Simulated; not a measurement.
# AlTlTe2 (model structure): what the settings do to the optical spectrum, part 2 of 2

Settings are changed, step by step, from a base run on AlTlTe2 (model structure). The structure is a model built here, which may or may not match a known phase. It was built so: All Fe replaced by Al and Se replaced by Te in the I-4m2 structure of TlFeSe2.

DFT, PBE, plane-wave PAW, default files, scalar-relativistic, independent-particle optical response without local fields.

So far, electronic dielectric constant ε∞, mean over x, y and z (by symmetry where fewer were run): step 3 (spectrum) 11.4.

## (7) Second-order susceptibility

The static χ(2) follows from first-order wave functions by the 2n+1 theorem, local fields included.

This step: DFT, PBE, plane-wave PAW, default files, scalar-relativistic, static second-order response by perturbation theory.

The input, input.yaml:

```yaml
crystal:
  lattice:
    - [-2.1029090489, 2.1029090489, 7.4827127841]
    - [2.1029090489, -2.1029090489, 7.4827127841]
    - [2.1029090489, 2.1029090489, -7.4827127841]
  atoms:
    - { symbol: Tl, position: [0.0, 0.0, 0.0] }
    - { symbol: Te, position: [0.3594667111, 0.3594667111, 0.0] }
    - { symbol: Te, position: [0.6405332889, 0.6405332889, 0.0] }
    - { symbol: Al, position: [0.25, 0.75, 0.5] }
kpoints:
  mp_grid: { grid: [8, 8, 8] }
scf:
  occupations: { method: fixed }
hamiltonian:
  xc: pbe
  pseudopotentials: { kind: paw }
dielectric:
  raman: true
```

Command:

```console
$ dft run input.yaml --threads 4 --pin off --max-ram 8192MiB --backend cpu --events-out ev --progress --plain --runs-dir out
```

Numbers of over 12 decimals in the logs are rounded to 6 here.

The log of the run:

```text
Engine: dft, aarch64-unknown-linux-gnu
Pseudopotentials: kind: paw
Pseudopotential: Tl, paw, valence charge 13, recommended cutoff 420 eV (normal), Tl.paw
Pseudopotential: Te, paw, valence charge 16, recommended cutoff 420 eV (normal), Te.paw
Pseudopotential: Al, paw, valence charge 3, recommended cutoff 420 eV (normal), Al.paw
Functional definition: PBE
  parameter kappa = 0.804
  parameter beta = 0.066725
  exchange = pbe_x(kappa = kappa, mu = beta*pi^2/3)
  correlation = pbe_c(beta = beta)
Crystal: 4 atoms, lattice volume = 132.361 Å³
Basis set: ecut = 420 eV, 2549 PW (Γ), exchange–correlation on 108×108×108 points (8 copies of the dense FFT grid, shifted against one another)
Bands: 29, of which v1, the nominal top of the filled ones, is band 24 counted from 1 (23 counted from 0)
Symmetry: 8 space group operations
k-points: 150 of 512 (irreducible under 2 space group operations, time reversal used)
Non-local potential: Tl, projectors of the file, l = 0: 2, l = 1: 2, l = 2: 2, l = 3: 1
Non-local potential: Te, projectors of the file, l = 0: 2, l = 1: 2, l = 2: 2, l = 3: 2
Non-local potential: Al, projectors of the file, l = 0: 2, l = 1: 2, l = 2: 1
PAW form: soft (Blöchl's): semilocal exchange-correlation on the pseudo side does not see the compensation charge
PAW one-centre angular grid: Tl, 590 points (default); XC on 64 Gauss nodes
PAW one-centre angular grid: Te, 590 points (default); XC on 64 Gauss nodes
PAW one-centre angular grid: Al, 110 points (default); XC on 64 Gauss nodes
Initial density: superposition of atomic densities (neutral atoms: chi_scale 0, normalization atom), corrected by the library's trained network
Initial wavefunctions: pseudopotential atomic-orbital guess
Functional: x = pbe(κ = 0.804, μ = 0.219515), c = pbe(β = 0.066725)
SCF iter   1: F=—  HF=-25943.125591 eV  |F-HF|=—  |Δ(HF+E_count)|=         —  Δρ=9.27e-4  dr2=2.93e-3  ethr=1.77e-3  ⟨swp⟩=5.0  Hψ=16631  notcnv=0  defer=428
preconditioner: auto → Resta (q_TF=auto, 2.304 Å⁻¹)  ε∞=3.9  [insulator: Δε(μ)=0.441 eV  Ē_g=9.989 eV  n_scr=32 (ndim 8)  ℏωp=17.1 eV  f_vac=0.003  ε∞_Penn≈3.9]
SCF iter   2: F=—  HF=-25943.122804 eV  |F-HF|=—  |Δ(HF+E_count)|=   2.79e-3  Δρ=5.32e-4  dr2=5.78e-4  ethr=6.11e-6  ⟨swp⟩=2.4  Hψ=9529  notcnv=0  defer=450
SCF iter   3: F=—  HF=-25943.123066 eV  |F-HF|=—  |Δ(HF+E_count)|=   2.61e-4  Δρ=2.30e-4  dr2=7.97e-5  ethr=1.20e-6  ⟨swp⟩=3.0  Hψ=8100  notcnv=0  defer=450
SCF iter   4: F=—  HF=-25943.123132 eV  |F-HF|=—  |Δ(HF+E_count)|=   6.58e-5  Δρ=9.00e-5  dr2=1.26e-5  ethr=1.66e-7  ⟨swp⟩=2.0  Hψ=5206  notcnv=0  defer=321
SCF iter   5: F=—  HF=-25943.123143 eV  |F-HF|=—  |Δ(HF+E_count)|=   1.15e-5  Δρ=1.68e-5  dr2=3.94e-7  ethr=2.63e-8  ⟨swp⟩=2.0  Hψ=5709  notcnv=0  defer=193
SCF iter   6: F=—  HF=-25943.123170 eV  |F-HF|=—  |Δ(HF+E_count)|=   2.72e-5  Δρ=4.94e-6  dr2=3.32e-8  ethr=8.20e-10  ⟨swp⟩=2.0  Hψ=7803  notcnv=0  defer=158
SCF iter   7: F=—  HF=-25943.123170 eV  |F-HF|=—  |Δ(HF+E_count)|=   1.68e-8  Δρ=9.82e-7  dr2=1.19e-9  ethr=6.91e-11  ⟨swp⟩=2.0  Hψ=7800  notcnv=0  defer=158
SCF iter   8: F=-25943.123170 eV  HF=-25943.123170 eV  |F-HF|=5.82e-11  |Δ(HF+E_count)|=   1.59e-9  Δρ=2.17e-7  dr2=9.84e-11  ethr=1.00e-12  ⟨swp⟩=9.3  Hψ=21369  notcnv=0
SCF 1 converged in 8 iterations: F = -25943.123170 eV  dr2 = 9.84e-11
[...]
NSCF: frozen V_eff on 150 k-points
NSCF: frozen V_eff on 150 k-points
[...]
DFPT response loops at Γ: preconditioner auto → Resta (q_TF=auto, 2.304 Å⁻¹)  ε∞=11.9 (no band partly filled); β = 1.00, the filter's whole step (`scf.mixing.beta` (0.50) is not read by the response loops at its default; to damp them type it under 1.00, their step now; it binds the ground state too); Broyden in place of MSR1
── the response to a field inside a basis, on 10×10×14 k-points: an SCF that follows is theirs, and a resumed run solves both again ──
Bands: 25, of which v1, the nominal top of the filled ones, is band 24 counted from 1 (23 counted from 0)
k-points: 385
[...]
Eigensolver: Dense (385 Hₖ)
[...]
SCF 1 converged in 6 iterations: F = -25943.111730 eV  dr2 = 2.78e-11
DFPT response loops at Γ: preconditioner auto → Resta (q_TF=auto, 2.304 Å⁻¹)  ε∞=11.8 (no band partly filled); β = 1.00, the filter's whole step (`scf.mixing.beta` (0.50) is not read by the response loops at its default; to damp them type it under 1.00, their step now; it binds the ground state too); Broyden in place of MSR1
DFPT response loops at Γ: mixed as the last ones told, above
```

Run time: 23 min. Hardware: 4 threads of Arm Neoverse V2, shared host; peak memory 4.7 GiB.

The run was cut off at the time limit after its SCF cycle had converged; no result of it is taken.

## (8) The ladder

Missteps, static runs and runs along another axis are left out of this table.

Times are for 4 threads of Arm Neoverse V2, shared host. Results by setting:

```tsv
no.	run	least direct gap on the mesh (eV)	centre of weight of the strongest loss peak in the window (eV)	electronic dielectric constant ε∞, mean over x, y and z (by symmetry where fewer were run)	time	memory (GiB)
1	spectrum	0.9572	14.92	11.35	3.2 min	3.7
2	sum at the mesh points, 11×11×11 (k not converged)	0.9378	14.90	11.42	72 s	1.6
3	norm-conserving files	0.9576	14.88	11.37	16 min	6.0
4	all-electron LAPW (k not converged)	0.9595	15.20	11.37	5.4 min	1.9
```

## (9) Results

```yaml
electronic_dielectric_constant_eps_infinity_mean_over_x_y_and_z_by_symmetry_where_fewer_were_run_independent_particles: 11.4
absorption_onset_first_axis_alpha_over_1e4_cm_minus1_or_the_direct_gap_if_that_lies_higher: 1.02 eV
main_peak_of_im_epsilon_first_axis: 3.59 eV
centre_of_weight_of_the_strongest_loss_peak_in_the_window_first_axis: 14.9 eV
photocurrent_from_vertical_transitions_in_a_film_500_nm_thick_on_a_perfect_mirror_two_passes_am1p5g_no_front_reflection_all_carriers_collected: 46.7 mA/cm²
```

In words: ε∞ changes by under 1 % in “all-electron LAPW, against the summed bands alone”, “sum at the mesh points, 11×11×11” and “norm-conserving files”. The absorption coefficient passes 10⁴ cm⁻¹ at 1.02 eV, in the infrared, so it absorbs across the visible. Across the runs of step 8 the least direct gap on the mesh runs from 0.938 eV (sum at the mesh points, 11×11×11 (k not converged)) to 0.960 eV (all-electron LAPW (k not converged)), while the wall time spans a factor of 13. Excitons and phonon-assisted transitions are missing, and so are local fields; PBE gaps are as a rule too small, which pulls the onset down and ε∞ up, while the missing spin-orbit coupling works the other way with such heavy atoms. In the base run ε includes the program's bounded estimate of what the bands above those summed add. Spin-orbit coupling is left out although heavy atoms are present. The cell grew by 15 % in the relaxation, which can come from the guessed start or, where layers or molecules are weakly bound, from the missing dispersion term; a larger cell lowers ε. Besides steps told in other documents, this task had 1 step that ran out of time; those not told in a step above aren't shown.

[Logs are printed without paths, hosts, clocks, repeated set-up lines and the standing remarks that a program may print on its own settings, such as how far it seeks lower states.]

[Hosts, paths, dates, database ids (printed as entryN), source tags and the programs' standing remarks are cut or masked in the printed files.]
